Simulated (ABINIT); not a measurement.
## Li2HN (R3m): G0W0 with ABINIT, start to end

How does a plane-wave GW calculation on Li2HN (R3m) run from the first input to the gap?

Calculated with ABINIT 10.8.3; PBEsol and many-body steps on it, plane waves.

Most raw output is cut from this account.

### Step 1. Starting point

The structure is trigonal, space group R3m (No. 160). Conventional cell: a = 3.603 Å, b = 3.603 Å, c = 9.097 Å, α = 90.00°, β = 90.00°, γ = 120.00°. Nearest to Li lie 1 H at 1.76 Å and 3 N at 2.09 Å. Li has 4 N at 2.07 to 2.29 Å and 3 H at 2.08 Å nearest. Nearest to H lie 1 N at 1.03 Å and 4 Li at 1.76 to 2.08 Å. Nearest to N lie 1 H at 1.03 Å and 7 Li at 2.07 to 2.29 Å. Farther neighbours and most contacts between anions are not listed.

The cell and positions are those that the Materials Project relaxed with its own functionals (PBE, PBE+U or r2SCAN), kept fixed.

### Step 2. Ground state

This step: ABINIT 10.8.3; DFT, PBEsol, plane waves, norm-conserving pseudopotentials.

The ground-state density comes first.

Input file run.abi:

```
acell 3*1.0 Angstrom
rprim 
  1.801550854310 1.040125870694 3.032341226900
  -1.801550854310 1.040125870694 3.032341226900
  0.000000000000 -2.080251741389 3.032341226900
ntypat 3
znucl 3 1 7
natom 4
typat 1 1 2 3
xred 
  0.282210000000 0.282210000000 0.282210000000
  0.747246000000 0.747246000000 0.747246000000
  0.088517000000 0.088517000000 0.088517000000
  0.975026000000 0.975026000000 0.975026000000
pp_dirpath "pseudos"
pseudos "Li.upf, H.upf, N.upf"
ecut 36
ngkpt 8 8 8
nshiftk 1
shiftk 0 0 0
kptopt 1
chksymbreak 0
nband 12
occopt 1
tolvrs 1e-10
nstep 60
prtwf 0
optforces 0
optstress 0
indata_prefix "in"
outdata_prefix "out"
tmpdata_prefix "tmp"
```

The run is started by

```
$ OMP_NUM_THREADS=1 mpirun -n 4 abinit run.abi > log
```

Elapsed: 16 s, on 4 MPI ranks of Arm Neoverse V2, shared host; peak memory 0.35 GiB; 63 s of CPU time.

This step gave:

```yaml
total_energy: -688.0610 eV
gap: 2.408 eV
k_of_the_valence_top: 0, 0, 0
k_of_the_conduction_bottom: 0, 0, 0
least_direct_gap: 2.408 eV
```

The gap is direct, at Γ.

### Step 3. Bands along the symmetry lines

The cheap functional maps the bands first; the places of the edges decide which points the dearer methods must see.

Input file run.abi:

```
acell 3*1.0 Angstrom
rprim 
  1.801550854310 1.040125870694 3.032341226900
  -1.801550854310 1.040125870694 3.032341226900
  0.000000000000 -2.080251741389 3.032341226900
ntypat 3
znucl 3 1 7
natom 4
typat 1 1 2 3
xred 
  0.282210000000 0.282210000000 0.282210000000
  0.747246000000 0.747246000000 0.747246000000
  0.088517000000 0.088517000000 0.088517000000
  0.975026000000 0.975026000000 0.975026000000
pp_dirpath "pseudos"
pseudos "Li.upf, H.upf, N.upf"
ecut 36
iscf -2
irdden 1
kptopt 0
nkpt 59
kpt 
  0.00000000 0.00000000 0.00000000
  -0.06250000 -0.06250000 -0.06250000
  -0.12500000 -0.12500000 -0.12500000
  -0.18750000 -0.18750000 -0.18750000
  -0.25000000 -0.25000000 -0.25000000
  -0.31250000 -0.31250000 -0.31250000
  -0.37500000 -0.37500000 -0.37500000
  -0.43750000 -0.43750000 -0.43750000
  -0.50000000 -0.50000000 -0.50000000
  -0.50000000 -0.46813804 -0.53186197
  -0.50000000 -0.43627607 -0.56372393
  -0.50000000 -0.40441410 -0.59558590
  -0.50000000 -0.37255214 -0.62744786
  -0.50000000 -0.34069017 -0.65930983
  -0.50000000 -0.30882821 -0.69117179
  -0.50000000 -0.27696624 -0.72303376
  -0.50000000 -0.24510428 -0.75489572
  -0.24510428 0.24510428 -0.50000000
  -0.21446624 0.21446624 -0.50000000
  -0.18382821 0.18382821 -0.50000000
  -0.15319018 0.15319018 -0.50000000
  -0.12255214 0.12255214 -0.50000000
  -0.09191410 0.09191410 -0.50000000
  -0.06127607 0.06127607 -0.50000000
  -0.03063804 0.03063804 -0.50000000
  0.00000000 0.00000000 -0.50000000
  0.00000000 0.00000000 -0.43750000
  0.00000000 0.00000000 -0.37500000
  0.00000000 0.00000000 -0.31250000
  0.00000000 0.00000000 -0.25000000
  0.00000000 0.00000000 -0.18750000
  0.00000000 0.00000000 -0.12500000
  0.00000000 0.00000000 -0.06250000
  0.00000000 0.00000000 0.00000000
  0.00000000 0.04656902 -0.04656902
  0.00000000 0.09313803 -0.09313803
  0.00000000 0.13970705 -0.13970705
  0.00000000 0.18627607 -0.18627607
  0.00000000 0.23284509 -0.23284509
  0.00000000 0.27941410 -0.27941410
  0.00000000 0.32598312 -0.32598312
  0.00000000 0.37255214 -0.37255214
  -0.37255214 0.00000000 -0.62744786
  -0.38848312 0.00000000 -0.61151688
  -0.40441410 0.00000000 -0.59558589
  -0.42034509 0.00000000 -0.57965491
  -0.43627607 0.00000000 -0.56372393
  -0.45220705 0.00000000 -0.54779295
  -0.46813804 0.00000000 -0.53186197
  -0.48406902 0.00000000 -0.51593098
  -0.50000000 0.00000000 -0.50000000
  -0.43750000 0.00000000 -0.43750000
  -0.37500000 0.00000000 -0.37500000
  -0.31250000 0.00000000 -0.31250000
  -0.25000000 0.00000000 -0.25000000
  -0.18750000 0.00000000 -0.18750000
  -0.12500000 0.00000000 -0.12500000
  -0.06250000 0.00000000 -0.06250000
  0.00000000 0.00000000 0.00000000
istwfk *1
nband 13
nbdbuf 2
tolwfr 1e-08
nstep 40
prtwf 0
prtvol 0
indata_prefix "in"
outdata_prefix "out"
tmpdata_prefix "tmp"
```

Elapsed: 6 s, on 4 MPI ranks; peak memory 0.32 GiB; 24 s of CPU time.

Numbers from this step:

| Item | Value |
| --- | --- |
| gap | 2.408 eV |
| k of the valence top | 0, 0, 0 |
| k of the conduction bottom | 0, 0, 0 |
| least direct gap | 2.408 eV |

The gap is 2.408 eV, as in the run before at this level.

The electronic bands at the labelled points (eV, zero at the top of the highest filled band; v1 is the highest filled band, c1 the lowest empty one):

```
     point      v4     v3     v2     v1    c1    c2     c3     c4
         Γ  -14.12  -3.33   0.00   0.00  2.41  6.78   8.43   8.43
   halfway  -13.92  -4.77  -0.23  -0.23  3.91  7.25   8.80   8.80
         T  -13.68  -5.90  -0.43  -0.43  5.62  7.23   8.48   8.48
   halfway  -13.68  -5.57  -1.08  -0.86  4.99  7.53   8.76   9.53
        H2  -13.70  -4.77  -1.92  -1.48  4.54  6.78   9.43  10.14
jump to H0  -13.70  -4.77  -1.92  -1.48  4.54  6.78   9.43  10.14
   halfway  -13.78  -4.24  -2.33  -1.07  4.82  6.08   9.33   9.97
         L  -13.83  -4.23  -2.23  -0.53  4.68  6.94   8.20   8.45
   halfway  -13.98  -3.73  -1.42  -0.28  3.66  6.96   8.65   8.85
         Γ  -14.12  -3.33   0.00   0.00  2.41  6.78   8.43   8.43
   halfway  -13.94  -3.69  -1.83  -0.65  4.17  6.44   8.68   9.64
        S0  -13.73  -4.49  -2.15  -1.35  3.88  7.26   9.85  10.29
jump to S2  -13.73  -4.49  -2.15  -1.35  3.88  7.26   9.85  10.29
   halfway  -13.71  -4.67  -1.78  -1.44  3.12  7.70   9.98  10.41
         F  -13.71  -4.73  -1.61  -1.43  2.77  7.70  10.20  10.58
   halfway  -13.92  -4.13  -1.05  -0.79  3.56  7.05   9.06   9.40
         Γ  -14.12  -3.33   0.00   0.00  2.41  6.78   8.43   8.43
```

### Step 4. Empty states on the mesh, 4×4×4 mesh, 41 bands

The sums over transitions need many empty states on a uniform mesh; this step solves for them.

Input file run.abi:

```
acell 3*1.0 Angstrom
rprim 
  1.801550854310 1.040125870694 3.032341226900
  -1.801550854310 1.040125870694 3.032341226900
  0.000000000000 -2.080251741389 3.032341226900
ntypat 3
znucl 3 1 7
natom 4
typat 1 1 2 3
xred 
  0.282210000000 0.282210000000 0.282210000000
  0.747246000000 0.747246000000 0.747246000000
  0.088517000000 0.088517000000 0.088517000000
  0.975026000000 0.975026000000 0.975026000000
pp_dirpath "pseudos"
pseudos "Li.upf, H.upf, N.upf"
ecut 36
ngkpt 4 4 4
nshiftk 1
shiftk 0 0 0
kptopt 1
chksymbreak 0
iscf -2
irdden 1
istwfk *1
nband 41
nbdbuf 4
tolwfr 1e-09
nstep 60
prtvol 0
indata_prefix "in"
outdata_prefix "out"
tmpdata_prefix "tmp"
```

Run time: 7.3 s. Hardware: 4 MPI ranks; peak memory 0.31 GiB; 29 s of CPU time.

Numbers from this step:

| Property | Result |
| --- | --- |
| gap | 2.408 eV |
| k of the valence top | 0, 0, 0 |
| k of the conduction bottom | 0, 0, 0 |
| least direct gap | 2.408 eV |
| k points computed | 13 |
| lowest point of the top converged band, above the valence top | 46.79 eV |

On this mesh the gap is 2.408 eV.

### Step 5. Screening, 4×4×4 mesh, 37 bands, screening to 106.1 eV

The RPA dielectric matrix is built and inverted for each q.

This step: RPA screening on PBEsol, plane waves, norm-conserving pseudopotentials.

Edit run.abi of step 4 so:

```diff
@@ -22,10 +22,11 @@
 chksymbreak 0
-iscf -2
-irdden 1
 istwfk *1
-nband 41
-nbdbuf 4
-tolwfr 1e-09
-nstep 60
-prtvol 0
+occopt 1
+irdwfk 1
+optdriver 3
+nband 37
+ecuteps 3.9
+inclvkb 2
+awtr 1
+symchi 1
 indata_prefix "in"
```

The job ended after 5.1 s (4 MPI ranks; peak memory 0.51 GiB; 20 s of CPU time).

Numbers from this step:

| Item | Value |
| --- | --- |
| ε∞ with local fields, on this mesh, along the program's q direction | 3.630 |
| the same without local fields | 4.136 |
| plasma frequency | 22.03 eV |
| plane waves in the screening matrix | 71 |

Local fields lower ε∞ by 12 %. On a Γ-centred mesh this coarse the value itself is usually too large, while a short band sum pulls it down.

### Step 6. Self-energy, 4×4×4 mesh, 37 bands, screening to 106.1 eV

The self-energy is evaluated for the states that the input lists, and the levels follow from it, in one-shot runs by the linearised quasiparticle equation.

This step: G0W0 on PBEsol, plane waves, norm-conserving pseudopotentials.

Edit run.abi of step 5 so:

```diff
@@ -25,8 +25,15 @@
 irdwfk 1
-optdriver 3
+optdriver 4
 nband 37
+gwcalctyp 0
+ecutsigx 36
+symsigma 1
+nkptgw 1
+kptgw 
+  0.0000000000 0.0000000000 0.0000000000
+bdgw 
+  5 8
 ecuteps 3.9
-inclvkb 2
-awtr 1
-symchi 1
+irdscr 1
+ppmodel 1
 indata_prefix "in"
```

Run time: 2 s. Hardware: 4 MPI ranks; peak memory 0.12 GiB; 7.6 s of CPU time.

Numbers from this step:

```yaml
g0w0_gap_on_the_points_computed: 3.914 eV
starting_gap_on_the_mesh: 2.408 eV
k_of_the_valence_top: 0, 0, 0
k_of_the_conduction_bottom: 0, 0, 0
z_at_the_valence_top: 0.774
z_at_the_conduction_bottom: 0.82
least_direct_g0w0_gap_on_the_computed_points: 3.914 eV
```

The gap on the mesh goes from 2.41 eV to 3.91 eV, a correction of +1.51 eV.

Limits: finite bands, cutoff and mesh; coarse k mesh. v1 is the top filled band, c1 the lowest empty one. Levels before and after the correction, in eV, zero at the valence-band top of each column:

```
           conduction bottom  valence top
Kohn-Sham               2.41         0.00
     G0W0               3.91         0.00
```

```
             level  energy (eV)
Kohn-Sham  Γ v2-v1        0.000
Kohn-Sham     Γ c1        2.408
Kohn-Sham     Γ c2        6.784
     G0W0  Γ v2-v1        0.000
     G0W0     Γ c1        3.914
     G0W0     Γ c2        8.620
```

### Step 7. Where the time went

Times are wall times on 4 MPI ranks of Arm Neoverse V2, shared host, good to a factor of about two.

```
                          step   time  share  memory (GiB)
                  ground state   16 s   44 %          0.35
bands along the symmetry lines    6 s   16 %          0.32
      empty states on the mesh  7.3 s   20 %          0.31
                     screening  5.1 s   14 %          0.51
                   self-energy    2 s    5 %          0.12
```

### Step 8. Outcome

| Quantity | Value |
| --- | --- |
| PBEsol gap | 2.41 eV, direct |
| G0W0 gap on the mesh | 3.91 eV |
| GW settings | 4×4×4 mesh, 37 bands, screening to 106.1 eV, Godby-Needs plasmon pole |
| known limits | not at the basis limit; coarse k mesh |

**Reading.** G0W0 moves the gap on the mesh from 2.41 eV to 3.91 eV (+1.51 eV), with Z of 0.77 and 0.82 at the edges. Local fields lower the RPA ε∞ on this mesh from 4.14 to 3.63; a Γ-centred mesh this coarse tends to raise both, most where the direct gap is narrow, while a short band sum lowers them. Only 1 of the mesh's irreducible points was corrected, so a valley elsewhere could overtake. The dearest step here is «ground state». Bands and cutoff are finite, so the gap is not at the basis limit. The miss can reach some tenths of an eV and take either sign; the mesh is an error of its own. In the G0W0 run levels were corrected at 1 k point alone, so a gap called «on the mesh» is the least over those, and an edge elsewhere would be missed. The 4×4×4 mesh is coarse for this cell, which bears on the long-range parts of exchange and screening.

[Paths, hosts, dates, memory and timing lines, banners, echoed tables and standing remarks are left out of the program output.]

[Logs are printed without paths, hosts, clocks, repeated set-up lines and the standing remarks that a program may print on its own settings, such as how far it seeks lower states.]

[Runs of the session that timed out or met a known fault of the program may be left out.]

[Hosts, paths, dates, database ids (printed as entryN), source tags and the programs' standing remarks are cut or masked in the printed files.]

[G0W0 gaps are taken among the corrected bands and points alone; a level outside them can change the order at an edge.]

[Where the unnamed code stands beside ABINIT at settings called matched, ABINIT's density can come from a denser mesh and the files from another edition; pairs whose starting gaps differed by over 0.03 eV were left out, so agreement reads better than it is.]
